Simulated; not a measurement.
# Heat capacity at 50 K and zero-point energy of ScIr from three phonon edge frequencies

I have a full phonon calculation for ScIr in the CsCl structure and want to know whether its thermal numbers make sense. The lattice heat capacity at 50 K enters a cooling budget, and the zero-point energy enters when the energies of competing phases are compared. The spectrum has a gap between its acoustic and optical branches, so I try to get both quantities from the edges alone.

## What I take from the spectrum

| quantity | symbol | value | unit | origin |
| --- | --- | --- | --- | --- |
| top of the acoustic branches | ν~_a | 135.7 | cm⁻¹ | computed [1] |
| bottom of the optical branches | ν~_1 | 186.1 | cm⁻¹ | computed [1] |
| top of the optical branches | ν~_2 | 339.0 | cm⁻¹ | computed [1] |
| temperature | T | 50 | K | chosen condition |
| highest second-lowest frequency over the computed wavevectors (about the top of the transverse acoustic branches) | ν~_TA | 136.1 | cm⁻¹ | computed [1] |
| arithmetic mean frequency of the whole spectrum | ⟨ν~⟩ | 180.9 | cm⁻¹ | computed [1] |

[1] Computed: unnamed code, DFT PBEsol, scalar-relativistic, plane waves, PAW; PAW set soft_1.

Constants: hc/k_B = 1.4388 K per cm⁻¹; R = 8.3145 J/(mol K); 0.12398 meV per cm⁻¹.

The frequencies are computed, not measured. The starting structure of one or more of the runs came from the Crystallography Open Database.

The runs behind the computed values (settings):

| task | program | k mesh | q mesh or supercell | cutoff | occupations | volume an atom (Å³) | gap on the mesh (eV) |
| --- | --- | --- | --- | --- | --- | --- | --- |
| phonons by linear response | unnamed code | 16×16×16 | 4×4×4 | 420 eV | methfessel-paxton 0.2 eV | 16.214 | none |

The estimate uses only ν̃_a, ν̃₁ and ν̃₂. I keep the mean frequency aside, because it already contains the full zero-point energy.

## Two groups of oscillators

A harmonic mode of wavenumber ν̃ contributes

c = k_B y²eʸ/(eʸ − 1)², with y = hcν̃/(k_B T)

to the heat capacity, and ½hcν̃ to the zero-point energy. A mole of atoms has 3N_A modes. With two atoms in the cell, half of them are acoustic and half optical, so each group can reach at most 3R/2.

For the acoustic half I assume a Debye spectrum, with the normalised density 3ν̃²/ν̃_a³ up to ν̃_a. This fixes the cut-off by the top of the branches and not by the speed of sound. Averaging c over this density gives

C_a = (3R/2) × 3I/x_a³, I = ∫₀^{x_a} t⁴eᵗ/(eᵗ − 1)² dt, x_a = hcν̃_a/(k_B T)

At high temperature I tends to x_a³/3 and C_a to 3R/2, as it should.

For the optical half I put every mode at one frequency ν̃_E:

C_o = (3R/2) x_E² exp(x_E)/(exp(x_E) − 1)², x_E = hcν̃_E/(k_B T)

To choose ν̃_E I place two transverse branches at the lower edge and one longitudinal branch at the upper. The rule is borrowed from ionic crystals. ScIr is a metal, whose electrons screen the long-range field behind that splitting, so here the weights are only a guess.

The Debye density has the mean frequency ¾ν̃_a. With three modes an atom, half in each group, the zero-point energy is

Z = (3/2) hc [(3/8)ν̃_a + ½ν̃_E]

## The heat capacity

The reduced acoustic cut-off is

x_a = 1.4388 K/cm⁻¹ × 135.7 cm⁻¹ / 50 K = 3.905

I integrate by Simpson's rule with eight intervals of width 0.4881.

Integrand t⁴eᵗ/(eᵗ − 1)² at 9 even points from 0 to the upper limit (arithmetic):

| t | integrand | Simpson weight |
| --- | --- | --- |
| 0 | 0 | 1 |
| 0.4881 | 0.2336 | 4 |
| 0.9762 | 0.8808 | 2 |
| 1.464 | 1.799 | 4 |
| 1.952 | 2.801 | 2 |
| 2.441 | 3.709 | 4 |
| 2.929 | 4.391 | 2 |
| 3.417 | 4.782 | 4 |
| 3.905 | 4.878 | 1 |

Each integrand is multiplied by its weight, and the sum by a third of the interval width:

I = 10.27

C_a = 1.5 × 8.3145 × 3 × 10.27 / 3.905³ = 6.453 J/(mol K)

For the optical half,

ν̃_E = (2 × 186.1 + 339.0)/3 = 237.1 cm⁻¹

x_E = 1.4388 × 237.1 / 50 = 6.823

With exp(6.823) = 918.7,

C_o = 1.5 × 8.3145 × 6.823² × 918.7 / 917.7² = 0.6333 J/(mol K)

The sum, for a mole of atoms, is

C_V = 6.453 + 0.6333 = 7.086 J/(mol K)

## The zero-point energy

The bracket in Z is the mean frequency of my model spectrum:

(3/8) × 135.7 + 237.1/2 = 169.4 cm⁻¹

Z = 1.5 × 0.12398 meV/cm⁻¹ × 169.4 cm⁻¹ = 31.51 meV an atom

## Against the full spectrum

| quantity | by hand | reference | unit | hand value less reference |
| --- | --- | --- | --- | --- |
| heat capacity at 50 K, against the sum over the full harmonic spectrum | 7.086 | 6.525 (a) | J/(mol K) | +0.56 (+8.6 %) |
| zero-point energy an atom, against the sum over the full harmonic spectrum | 31.51 | 33.64 (a) | meV | −2.1 (−6.3 %) |

(a) Full calculation, as in [1].

The reference sums the same formulas over the full computed spectrum. Both sides are harmonic and at the static volume, so the comparison tests only my replacement of the spectrum by three edges. The heat capacity is 8.6 % too high and the zero-point energy 6.3 % too low. Both signs say that my model frequencies are too low on the whole.

The Einstein frequency is the first suspect, and the mean frequency lets me test it. The full mean is 180.9 cm⁻¹, against 169.4 cm⁻¹ in my model. If the optical half of the modes carried all of the difference, ν̃_E would have to rise by 23 cm⁻¹, about 10 %. At this temperature C_o varies roughly as the inverse fifth power of ν̃_E, so it would fall to about 0.4 J/(mol K). With C_a kept, the reference leaves only 6.525 − 6.453, less than 0.1 J/(mol K), for the optical modes. The Einstein frequency therefore cannot explain the whole miss. Spreading the optical modes about their mean would make matters worse, since the lower ones gain more heat capacity than the upper ones lose.

The full density of states shows how these two effects balance. Its optical modes lie higher on average than my Einstein frequency, but they are spread so widely that they still give about 0.6 J/(mol K), nearly the hand value. Almost all of the excess, roughly 0.5 J/(mol K), therefore sits in the acoustic part, some 8 % of it. The computed acoustic branches flatten towards the zone boundary and crowd their modes around 120 cm⁻¹, while at low frequencies they have only about half as many modes as my Debye density. (The listed top of the transverse branches lies 0.4 cm⁻¹ above ν̃_a, which is impossible on one set of wavevectors. It belongs to the zone corner, where the three acoustic branches meet, and the sampling behind the gap edges misses that point.)

The acoustic half cannot explain everything either. To mend the zero-point energy alone, its mean would have to exceed nine tenths of ν̃_a, whereas the full spectrum puts it near eight tenths. Both halves are too soft on average, and the optical one accounts for most of the missing zero-point energy.

For the real material, a common error of a few per cent in the computed frequencies would move Z by the same percentage and C_V by one and a half to two times as much, in the opposite direction. The conduction electrons add a further heat capacity, which neither side contains.

## Rule of thumb

For a two-atom metal with a phonon gap and transverse acoustic branches as high as the longitudinal one, the three edges give the zero-point energy, and the lattice heat capacity near x_a ≈ 4, to about 10 %. This one case supports no more than that. The thermal numbers of the full calculation therefore make sense for its own spectrum at that level; whether the spectrum itself is right, this check cannot say. Well below this temperature I becomes constant and C_a goes as x_a⁻³, so an error in the effective cut-off counts threefold. Where the transverse branches end much lower, they need a cut-off of their own.

Measured cost of this study's runs, whether or not they are used above (PBEsol, ScIr, 2 atoms, cutoff 420 eV), all on 4 threads of Intel Xeon Platinum 8488C (Sapphire Rapids), shared host:

| run | k-mesh | q-mesh | wall time |
| --- | --- | --- | --- |
| cell relaxation | 14×14×14 | – | 6.3 s |
| cell relaxation | 16×16×16 | – | 4.6 s |
| DFPT phonons | 16×16×16 | 4×4×4 | 8.4 min |
